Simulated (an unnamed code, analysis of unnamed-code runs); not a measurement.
# The vacancy V_H (site 1) in BeH2 (Ibam) at charge +1, part 2 of 2

Wanted: the geometry of V_H (site 1) at charge +1 in BeH2 (Ibam), and the states that it brings. We take a cell of 108 host atoms with 1 H taken out.

unnamed code; plane-wave PAW DFT, PBEsol; relaxation and single points of a defect supercell at fixed charge in a uniform background.

So far: Set-up; Geometry, PBEsol.

**3. Single point on the relaxed structure**

Level of this step: plane-wave PAW DFT, PBEsol; single point of a charged defect supercell on the structure relaxed with PBEsol (unnamed code).

This run also reports how far each state near the gap is spread.

File qp1.point/input.yaml:

```yaml
crystal:
  checkpoint: "../qp1.relax_smeared.run"
  host: checkpoint
total_charge: 1
basis:
  ecutwfc: 420
  xc_grid: 2
hamiltonian:
  xc: pbesol
kpoints:
  mp_grid: { grid: [1, 1, 1] }
scf:
  occupations: { method: fermi_dirac, width: 0.01 }
  max_iter: 100
output:
  forces: true
  eigenvalues: true
  charged_corrections:
    epsilon: [3.63, 3.74, 3.59]
    static_epsilon: [4.37, 5.16, 5.26]
    defect_position: [0.610062, 0.479488, 0.153995]
  eigenstates: { localisation: true }
  populations: true
  band_densities: [{ bands: [v1, v1] }, { bands: [c1, c1] }]
  write_density: true
  write_potential: true
  volumetric_format: npy
  elf: true
checkpoint:
  read: "../qp1.relax_smeared.run"
  write: "../qp1.point.run"
  compress: false
  write_wavefunctions: false
  write_every: 100000
```

Launch:

```sh
dft run input.yaml --threads 4 --pin off --max-ram 7536MiB --backend cpu --events-out ev --progress --plain --runs-dir out
```

Numbers of over 12 decimals in the logs are rounded to 6 here.

Log:

```text
[...]
crystal.checkpoint: the structure is that of <dir>, a `relax` run, at its step 12: its result, under pbesol at a charge of 1 e; 107 atoms read, 0 with a starting moment; crystal.structure_sha256 for this input is
[...]
Crystal: 107 atoms, lattice volume = 790.810 Å³
Basis set: ecut = 420 eV, 15479 PW (Γ), exchange–correlation on 160×144×108 points (8 copies of the dense FFT grid, shifted against one another)
Bands: 178, of which v1, the nominal top of the filled ones, is band 71 counted from 1 (70 counted from 0)
Symmetry: 1 space group operations
[...]
k-points: 1
[...]
SCF iter   1: F=—  HF=-4368.014851 eV  |F-HF|=—  |Δ(HF+E_count)|=         —  Δρ=9.19e-7  dr2=1.02e-8  ethr=2.27e-11  ⟨swp⟩=4.0  Hψ=370  notcnv=0
[...]
SCF iter   2: F=-4368.014851 eV  HF=-4368.014851 eV  |F-HF|=3.29e-9  |Δ(HF+E_count)|=   4.16e-9  Δρ=5.23e-7  dr2=3.09e-9  ethr=7.20e-12  ⟨swp⟩=6.0  Hψ=517  notcnv=0
SCF 1 converged in 2 iterations: F = -4368.014851 eV  dr2 = 3.09e-9
[...]
SCF converged after 2 iterations
Free energy (F): -4368.014851 eV
[...]
Internal energy: -4368.014851 eV  (E = F + TS)
E sigma→0 (E₀):  -4368.014851 eV
Fermi energy:    1.365698 eV
[...]
--- Forces (eV/Å), atoms counted from 1 ---
  atom   1  Be    -0.00010741     0.00158699    -0.00062307
  atom   2  Be     0.00094021    -0.00003155     0.00027763
  [... 1 atom left out ...]
  atom   4  Be    -0.00468665     0.00014799    -0.00011920
  [... 11 atoms left out ...]
  atom  16  Be    -0.00032547    -0.00364630    -0.00006751
  [... 28 atoms left out ...]
  atom  45  H      0.00042175     0.00081981    -0.00105231
  [... 11 atoms left out ...]
  atom  57  H      0.00345500     0.00076294     0.00475336
  [... 12 atoms left out ...]
  atom  70  H      0.00248230    -0.00071201     0.00035967
  atom  71  H     -0.00121757     0.00060701    -0.00001102
  [... 6 atoms left out ...]
  atom  78  H      0.00224405     0.00157381     0.00161222
  [... 10 atoms left out ...]
  atom  89  H     -0.00080345    -0.00035736    -0.00069372
  [... 15 atoms left out ...]
  atom 105  H      0.00214509    -0.00355962     0.00071812
  atom 106  H      0.00036478    -0.00073099    -0.00143703
  [... 1 atom left out ...]
  max |Σ_I F_I| component: 2.13e-5 eV/Å
[...]
F Makov-Payne    = n/a  (the rows are of the electrons' constant alone; dft place-levels tells what screens the charge)
[...]
--- Band table (eV) ---
[...]
--- Löwdin populations: 107 sites ---
  site symbol       q [e]
     0     Be      0.5771
     1     Be      0.5791
  [... 1 atom left out ...]
     3     Be      0.5782
  [... 11 atoms left out ...]
    15     Be      0.5768
  [... 28 atoms left out ...]
    44      H      1.5368
  [... 11 atoms left out ...]
    56      H      1.5506
  [... 12 atoms left out ...]
    69      H      1.5518
    70      H      1.5790
  [... 6 atoms left out ...]
    77      H      1.5911
  [... 10 atoms left out ...]
    88      H      1.5842
  [... 15 atoms left out ...]
   104      H      1.5822
   105      H      1.5816
  [... 1 atom left out ...]
  spilling = 0.063390 (of n_electrons = 142.000000)
--- Band densities, each state counted as filled ---
  window                                       electrons  max residual (eV)  cut levels
  bands: [v1, v1]                               2.000000             2.6e-9           0
  bands: [c1, c1]                               2.000000             2.8e-5           0
```

Run time: 3.3 s. Hardware: 4 threads of Arm Neoverse V1, shared host; peak memory 0.76 GiB.

States next to the filling edge at the first k-point, on the run's own zero (eigenstates.tsv). The participation number counts the atoms that a state is spread over, of 107; bands count from 0.

```csv
spin,band,energy (eV),occupation,participation,largest share on,share
both,65,-1.471,2.00,42.5,H60,0.07
both,66,-1.453,2.00,49.2,H79,0.05
both,67,-1.387,2.00,36.7,H85,0.06
both,68,-1.311,2.00,50.7,H66,0.05
both,69,-1.291,2.00,42.2,H53,0.06
both,70,-0.974,2.00,82.2,H106,0.02
both,71,3.705,0.00,17.6,Be16,0.18
both,72,3.771,0.00,55.7,Be27,0.05
both,73,4.207,0.00,44.1,Be13,0.06
both,74,4.550,0.00,55.5,Be27,0.05
both,75,4.718,0.00,66.3,Be4,0.04
```

Under PBEsol at the zone centre alone, the highest filled state is spread over 82 of 107 atoms, and the lowest empty one, 4.68 eV above it, is spread over 18 of 107 atoms.

Löwdin populations of the atoms near the centre, and their excess over far atoms of the same element, which can also hold differences between inequivalent host sites (the log counts sites from 0):

```csv
atom,distance from the centre (Å),electrons,excess
H45,2.19,1.537,-0.045
H70,2.26,1.552,-0.030
Be16,2.31,0.577,0.001
H78,2.33,1.591,0.010
Be4,2.34,0.578,0.002
H57,2.36,1.551,-0.031
H105,2.41,1.582,0.001
H71,2.49,1.579,-0.002
```

Smooth density of the highest filled band in the ac plane at fractional y = 0.479, through the centre, with atoms of Be and H within 0.45 Å of it.

Values in units of 1e-2 Å⁻³, 11 rows by 16 columns, each cell a mean:
```
0.1 0.7 0.9 0.2 0.2 0.0 0.3 0.2 0.0 0.1 0.1 0.1 0.3 0.1 0.3 0.1
0.1 1.7 1.7 0.1 0.0 0.0 0.4 0.4 0.1 0.6 0.6 0.0 0.0 0.1 0.6 0.1
0.0 0.4 0.6 0.1 0.0 0.0 0.2 0.3 0.1 0.3 0.3 0.1 0.0 0.1 0.2 0.1
0.0 0.0 0.0 0.0 0.0 0.0 0.0 0.1 0.0 0.0 0.0 0.0 0.0 0.0 0.0 0.0
0.1 0.1 0.3 0.2 0.1 0.1 0.1 0.0 0.0 0.0 0.1 0.1 0.4 1.2 0.5 0.0
0.0 0.2 0.8 0.8 0.3 0.5 0.5 0.1 0.0 0.1 0.4 0.3 0.8 3.2 1.1 0.0
0.0 0.1 0.2 0.2 0.1 0.2 0.3 0.1 0.0 0.0 0.1 0.1 0.1 0.4 0.2 0.0
0.0 0.0 0.1 0.0 0.0 0.0 0.1 0.1 0.0 0.0 0.0 0.0 0.0 0.0 0.1 0.0
0.0 0.5 0.6 0.1 0.0 0.1 0.3 0.2 0.0 0.0 0.0 0.0 0.0 0.2 0.6 0.2
0.1 1.2 1.3 0.1 0.0 0.1 0.3 0.1 0.0 0.0 0.0 0.0 0.1 0.2 0.9 0.2
0.0 0.5 0.7 0.2 0.3 0.1 0.2 0.1 0.0 0.0 0.0 0.2 0.5 0.2 0.3 0.1
```
Columns run along a (11.9 Å), rows up along c (7.5 Å). Atoms in or near the plane, at fractional coordinates: Be at (0.44, 0.32), Be at (0.50, 0.76), Be at (0.18, 0.99), Be at (0.82, 0.00), H at (0.89, 0.16), H at (0.89, 0.85), H at (0.40, 0.87), H at (0.62, 0.84), H at (0.37, 0.48), H at (0.85, 0.50), H at (0.37, 0.16), H at (0.12, 0.15), H at (0.11, 0.84).

Smooth density of the lowest empty band in the ac plane at fractional y = 0.479, through the centre, with atoms of Be and H within 0.45 Å of it.

Values in units of 1e-2 Å⁻³, 11 rows by 16 columns, each cell a mean:
```
0.0 0.0 0.1 0.2 0.1 0.3 0.5 0.3 1.3 2.1 1.5 0.5 0.1 0.1 0.1 0.0
0.0 0.2 0.1 0.0 0.0 0.4 1.2 0.2 0.4 0.5 0.2 0.1 0.1 0.0 0.1 0.0
0.0 0.1 0.1 0.0 0.0 0.1 0.3 0.1 0.0 0.1 0.4 0.3 0.1 0.0 0.1 0.0
0.0 0.1 0.0 0.0 0.0 0.0 0.0 0.1 0.1 0.0 0.2 0.2 0.0 0.1 0.1 0.0
0.0 0.0 0.0 0.1 0.3 0.2 0.1 0.1 0.1 0.0 0.0 0.0 0.0 0.0 0.0 0.0
0.0 0.0 0.0 0.1 0.3 0.2 0.1 0.1 0.0 0.1 0.2 0.1 0.0 0.1 0.0 0.0
0.0 0.0 0.0 0.0 0.0 0.2 0.6 0.3 0.0 0.1 0.3 0.1 0.0 0.1 0.1 0.0
0.0 0.0 0.0 0.0 0.1 0.5 0.8 0.2 0.2 0.3 0.3 0.2 0.0 0.0 0.1 0.1
0.1 0.1 0.1 0.0 0.1 0.4 0.3 0.3 0.7 0.7 0.6 0.4 0.2 0.0 0.1 0.1
0.1 0.1 0.1 0.0 0.0 0.1 0.1 0.8 1.4 1.5 1.4 1.1 0.6 0.1 0.1 0.1
0.0 0.0 0.1 0.3 0.2 0.0 0.2 1.1 1.9 2.4 2.2 1.5 0.8 0.1 0.1 0.1
```
Columns run along a (11.9 Å), rows up along c (7.5 Å). Atoms in or near the plane, at fractional coordinates: Be at (0.44, 0.32), Be at (0.50, 0.76), Be at (0.18, 0.99), Be at (0.82, 0.00), H at (0.89, 0.16), H at (0.89, 0.85), H at (0.40, 0.87), H at (0.62, 0.84), H at (0.37, 0.48), H at (0.85, 0.50), H at (0.37, 0.16), H at (0.12, 0.15), H at (0.11, 0.84).

Valence density in the ac plane at fractional y = 0.479, through the centre, with atoms of Be and H within 0.45 Å of it. It is the smooth field of the valence electrons, not physical close to the nuclei.

Ten steps, logarithmic in the rise over the least value, from '0' (0.0 e/Å³) to '9' (1.3 e/Å³), each cell a mean:
```
224566566665676543344444456666542
235787655555788754567654445667653
347998644345788765689864334568763
347997542224677765789863223467753
345776432112456655677643112345543
334454332111234556655432122233332
333333333222234566543322223333222
333344544333444455443333345554322
222356665456654444444555456776422
222467876568875444345666567997532
222467776568986554445665567897422
222356665557776665434554455665322
333334444345665665432333334443222
333333333234554555421111122233322
334554332235676554310000112334433
345776432246887543200000112456653
347998543357997532100001123567763
246898654457887531000012344577753
235777655556766431101123455666643
124565456665565432222233566555532
```
Columns run along a (11.9 Å), rows up along c (7.5 Å). Atoms in or near the plane, at fractional coordinates: Be at (0.44, 0.32), Be at (0.50, 0.76), Be at (0.18, 0.99), Be at (0.82, 0.00), H at (0.89, 0.16), H at (0.89, 0.85), H at (0.40, 0.87), H at (0.62, 0.84), H at (0.37, 0.48), H at (0.85, 0.50), H at (0.37, 0.16), H at (0.12, 0.15), H at (0.11, 0.84).

From the caveats of place-levels on the PBEsol run of this state at the zone centre alone, each cut to its opening words:

- charge +1: it parts from the run at its places by a charge that spreads by about 2.4 Å along one vector (1.3 Å or more is wide), by its potential at epsilon [3.63, 3.74, [...]
- charge +1: its only k-point is the zone centre, where a defect's energies can be off by tenths of an eV or more
- charge +1: its alignment with the host at atomic sites is doubtful: the mean over the far sites moves by +0.0575 eV from their farther parts to their nearer, more than [...]

**4. Results**

| Property | Result |
| --- | --- |
| charge | +1 |
| total moment | none, the run has no spin polarisation |
| energy gained in the first finished relaxation of this state as set up | 2.23 eV, from the randomly displaced start |
| largest displacement from the ideal sites | 0.91 Å |
| atoms nearest to the centre | H 2.19, H 2.26, Be 2.31, H 2.33, Be 2.34, H 2.36, H 2.41 Å |
| highest filled state at the first k-point | spread over 82 of 107 atoms |
| lowest empty state at the first k-point | 4.68 eV above it, spread over 18 of 107 atoms |

**Reading.** At charge +1 the cell relaxes by 2.23 eV from its start (a figure that depends in part on that start) in its first finished relaxation; after the last one (PBEsol) atoms stand up to 0.91 Å from the ideal sites; at the first k-point the highest filled state is spread over 82 of 107 atoms and the lowest empty one lies 4.68 eV above it. place-levels (PBEsol) holds charge +1 at 0 μB, and puts (+1/0) at 3.19 eV above the valence top, with a gap of 4.86 eV. The energy fell by 2.225 eV from the randomly displaced start; against the sites as typed, Be4 ends farthest off, by 0.91 Å, once the mean shift is taken out. Against a neutral run at the same places, place-levels reads the difference in charge as wide (2.39 Å where it is widest against the cell, wide from 1.31 Å); the carrier so read can be that of either run. What this leaves open: sampling at the zone centre alone can move energies of charged and open-shell states by tenths of an eV or more in cells of this size; the images are only 7.5 Å apart; PBEsol makes the gap too small and tends to spread out bound carriers.

[Logs are printed without paths, hosts, clocks, repeated set-up lines and the standing remarks that a program may print on its own settings, such as how far it seeks lower states.]

[Hosts, paths, dates, database ids (printed as entryN), source tags and the programs' standing remarks are cut or masked in the printed files.]

[A defect's name tells the site on which it was built; relaxed atoms can leave that site.]

[For some hosts the program warned that the k-mesh of the response run may be too coarse for force constants and the static dielectric constant; such warnings are not shown here.]
